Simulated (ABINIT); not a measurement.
# GeSe (Pnma): G0W0 with ABINIT, start to end, part 3 of 3

How does a plane-wave GW calculation on GeSe (Pnma) run from the first input to the gap?

ABINIT 10.8.3; PBE and many-body steps on it, plane waves. Known limits of the many-body steps: not at the basis limit; no spin-orbit coupling; coarse k mesh.

So far. Step 4 (Empty states on the mesh, 1×4×4 mesh, 225 bands): On this mesh the gap is 0.738 eV. Step 5 (Screening, 1×4×4 mesh, 205 bands, screening to 103.4 eV): Local fields lower ε∞ by 13 %. On a Γ-centred mesh this coarse the value itself is usually too large, while a short band sum pulls it down.

The database entry behind the starting cell differs from later determinations by our own check (about 0.3 % short), so it need not match the best structure at ambient conditions.

## 6. Self-energy, 1×4×4 mesh, 205 bands, screening to 103.4 eV

The self-energy is evaluated for the states that the input lists, and the levels follow from it, in one-shot runs by the linearised quasiparticle equation.

This step: G0W0 on PBE, plane waves, norm-conserving pseudopotentials.

Input file run.abi:

```
acell 3*1.0 Angstrom
rprim 
  10.790000000000 0.000000000000 0.000000000000
  0.000000000000 3.820000000000 0.000000000000
  0.000000000000 0.000000000000 4.380000000000
ntypat 2
znucl 32 34
natom 8
typat 1 1 1 1 2 2 2 2
xred 
  0.121000000000 0.750000000000 0.894000000000
  0.621000000000 0.750000000000 0.606000000000
  0.379000000000 0.250000000000 0.394000000000
  0.879000000000 0.250000000000 0.106000000000
  0.852000000000 0.750000000000 0.497000000000
  0.352000000000 0.750000000000 0.003000000000
  0.648000000000 0.250000000000 0.997000000000
  0.148000000000 0.250000000000 0.503000000000
pp_dirpath "pseudos"
pseudos "Ge.upf, Se.upf"
ecut 56
ngkpt 1 4 4
nshiftk 1
shiftk 0 0 0
kptopt 1
chksymbreak 0
istwfk *1
occopt 1
irdwfk 1
optdriver 4
nband 205
gwcalctyp 0
ecutsigx 56
symsigma 1
nkptgw 1
kptgw 
  0.0000000000 0.0000000000 0.0000000000
bdgw 
  91 94
ecuteps 3.8
irdscr 1
ppmodel 1
indata_prefix "in"
outdata_prefix "out"
tmpdata_prefix "tmp"
gwmem 10
```

Launch:

```
> OMP_NUM_THREADS=1 mpirun -n 4 abinit run.abi > log
```

Numbers of over 12 decimals in the logs are rounded to 6 here.

The log of the run:

```text
.Version 10.8.3 of ABINIT. v10.8.2 released Aug 2026.

 Symmetries : space group Pn m a (# 62); Bravais oP (primitive ortho.)
[... echo of the input left out ...]
== DATASET  1 ==================================================================
-   mpi_nproc: 4, omp_nthreads: 1 (-1 if OMP is not activated)

--- !DatasetInfo
iteration_state: {dtset: 1, }
dimensions: {natom: 8, nkpt: 9, mband: 205, nsppol: 1, nspinor: 1, nspden: 1, mpw: 24448, }
cutoff_energies: {ecut:  56.0, pawecutdg:  -1.0, }
electrons: {nelect:   1.84000000E+02, charge:   0.00000000E+00, occopt:   1.00000000E+00, tsmear:   1.00000000E-02, }

 SIGMA: Calculation of the GW corrections

 Based on a program developped by R.W. Godby, V. Olevano, G. Onida, and L. Reining.
 Incorporated in ABINIT by V. Olevano, G.-M. Rignanese, and M. Torrent.
.Using double precision arithmetic ; gwpc =  8

[... cell and pseudopotentials left out ...]
--------------------------------------------------------------------------------

 ==== K-mesh for the wavefunctions ====
 Number of points in the irreducible wedge :     9
[... list of points left out ...]
 Together with  8 symmetry operations and time-reversal symmetry
 yields    16 points in the full Brillouin Zone.

 ==== Q-mesh for screening function ====
 Number of points in the irreducible wedge :     9
[... list of points left out ...]
 Together with  8 symmetry operations and time-reversal symmetry
 yields    16 points in the full Brillouin Zone.

 vcoul_init : cutoff-mode = AUXILIARY_FUNCTION
 q-points for optical limit:   1
     1)      0.000010    0.000020    0.000030
 setmesh: FFT mesh size selected  =   144x   50x   60
          total number of points  =       432000

 Number of electrons calculated from density =  184.0000; Expected =  184.0000
 average of density, n =  0.151030
 r_s =    1.1649
 omega_plasma =   37.4875 [eV]

 === KS Band Gaps ===
  >>>> For spin  1
   Minimum direct gap =   0.7378 [eV], located at k-point      :   0.0000  0.0000  0.0000
   Fundamental gap    =   0.7378 [eV], Top of valence bands at :   0.0000  0.0000  0.0000
                                       Bottom of conduction at :   0.0000  0.0000  0.0000
 SIGMA fundamental parameters:
 PLASMON POLE MODEL  1
 number of plane-waves for SigmaX                24355
 number of plane-waves for SigmaC and W            429
 number of plane-waves for wavefunctions         24355
 number of bands                                   205
 number of independent spin polarizations            1
 number of spinorial components                      1
 number of k-points in IBZ                           9
 number of q-points in IBZ                           9
 number of symmetry operations                       8
 number of k-points in BZ                           16
 number of q-points in BZ                           16
 number of frequencies for dSigma/dE                 9
 frequency step for dSigma/dE [eV]                0.25
 number of omega for Sigma on real axis              0
 max omega for Sigma on real axis  [eV]           0.00
 zcut for avoiding poles [eV]                     0.10

 EPSILON^-1 parameters (SCR file):
 dimension of the eps^-1 matrix on file            429
 dimension of the eps^-1 matrix used               429
 number of plane-waves for wavefunctions         24355
 number of bands                                   205
 number of q-points in IBZ                           9
 number of frequencies                               2
 number of real frequencies                          1
 number of imag frequencies                          1

 matrix elements of self-energy operator (all in [eV])

 Perturbative Calculation

--- !SelfEnergy_ee
iteration_state: {dtset: 1, }
kpoint     : [   0.000,    0.000,    0.000, ]
spin       : 1
KS_gap     :    0.738
QP_gap     :    1.057
Delta_QP_KS:    0.319
data: !SigmaeeData |
     Band     E0 <VxcDFT>   SigX SigC(E0)      Z dSigC/dE  Sig(E)    E-E0       E
       91   5.337 -13.588 -15.521   1.941   0.787  -0.271 -13.582   0.006   5.343
       92   6.069 -14.202 -15.764   1.709   0.789  -0.268 -14.086   0.116   6.185
       93   6.807 -11.481  -7.562  -3.373   0.796  -0.256 -11.046   0.435   7.242
       94   8.824 -11.341  -7.325  -3.460   0.800  -0.250 -10.896   0.445   9.270

== END DATASET(S) ==============================================================
================================================================================

 -outvars: echo values of variables after computation  --------
           etotal      0.0000000000E+00
            nband         205
             nkpt           9
          spgroup          62
 [... the other variables as echoed above ...]

 Calculation completed.
```

It took 20 s on 4 MPI ranks of AMD EPYC 9R45, shared host; peak memory 1.9 GiB; 78 s of CPU time.

This step gave:

```yaml
g0w0_gap_on_the_points_computed: 1.057 eV
starting_gap_on_the_mesh: 0.7380 eV
k_of_the_valence_top: 0, 0, 0
k_of_the_conduction_bottom: 0, 0, 0
z_at_the_valence_top: 0.789
z_at_the_conduction_bottom: 0.796
least_direct_g0w0_gap_on_the_computed_points: 1.057 eV
```

The gap on the mesh goes from 0.74 eV to 1.06 eV, a correction of +0.32 eV.

Limits: finite bands, cutoff and mesh; no spin-orbit coupling; coarse k mesh. v1 is the top filled band, c1 the lowest empty one. The levels before and after the correction (eV, zero at the valence-band top of each column):

```csv
,conduction bottom,valence top
Kohn-Sham,0.74,0.00
G0W0,1.06,0.00
```

```csv
,level,energy (eV)
Kohn-Sham,Γ v2,-0.732
Kohn-Sham,Γ v1,0.000
Kohn-Sham,Γ c1,0.738
Kohn-Sham,Γ c2,2.756
G0W0,Γ v2,-0.842
G0W0,Γ v1,0.000
G0W0,Γ c1,1.057
G0W0,Γ c2,3.085
```

## 7. Where the time went

Times are wall times on 4 MPI ranks of AMD EPYC 9R45, shared host, good to a factor of about two.

```csv
step,time,share,memory (GiB)
ground state,10 min,24 %,1.3
bands along the symmetry lines,11 min,25 %,2.0
empty states on the mesh,9.5 min,22 %,1.3
screening,11 min,27 %,2.9
self-energy,20 s,1 %,1.9
```

## 8. Summary of results

| Item | Value |
| --- | --- |
| PBE gap | 0.64 eV, indirect |
| G0W0 gap on the mesh | 1.06 eV |
| G0W0 gap over the zone (rigid shift) | 0.96 eV |
| GW settings | 1×4×4 mesh, 205 bands, screening to 103.4 eV, Godby-Needs plasmon pole |
| known limits | not at the basis limit; no spin-orbit coupling; coarse k mesh |

G0W0 moves the gap on the mesh from 0.74 eV to 1.06 eV (+0.32 eV), with Z of 0.79 and 0.80 at the edges. The mesh misses the band edges by 0.10 eV in all; a rigid shift gives 0.96 eV for the zone. Local fields lower the RPA ε∞ on this mesh from 16.22 to 14.06; a Γ-centred mesh this coarse tends to raise both, most where the direct gap is narrow, while a short band sum lowers them. Only 1 of the mesh's irreducible points was corrected, so a valley elsewhere could overtake. Bands and cutoff are finite, so the gap is not at the basis limit. The miss can reach some tenths of an eV and take either sign; the mesh is an error of its own. In the G0W0 run levels were corrected at 1 k point alone, so a gap called «on the mesh» is the least over those, and an edge elsewhere would be missed. A denser mesh or path gives a starting gap of 0.64 eV: the GW mesh misses a band edge, so its gaps are not the fundamental one. The 1×4×4 mesh is coarse for this cell, which bears on the long-range parts of exchange and screening. The many-body steps are scalar-relativistic: spin-orbit coupling is not in them.

[Paths, hosts, dates, memory and timing lines, banners, echoed tables and standing remarks are left out of the program output.]

[Logs are printed without paths, hosts, clocks, repeated set-up lines and the standing remarks that a program may print on its own settings, such as how far it seeks lower states.]

[Runs of the session that timed out or met a known fault of the program may be left out.]

[Hosts, paths, dates, database ids (printed as entryN), source tags and the programs' standing remarks are cut or masked in the printed files.]

[G0W0 gaps are taken among the corrected bands and points alone; a level outside them can change the order at an edge.]

[Where the unnamed code stands beside ABINIT at settings called matched, ABINIT's density can come from a denser mesh and the files from another edition; pairs whose starting gaps differed by over 0.03 eV were left out, so agreement reads better than it is.]
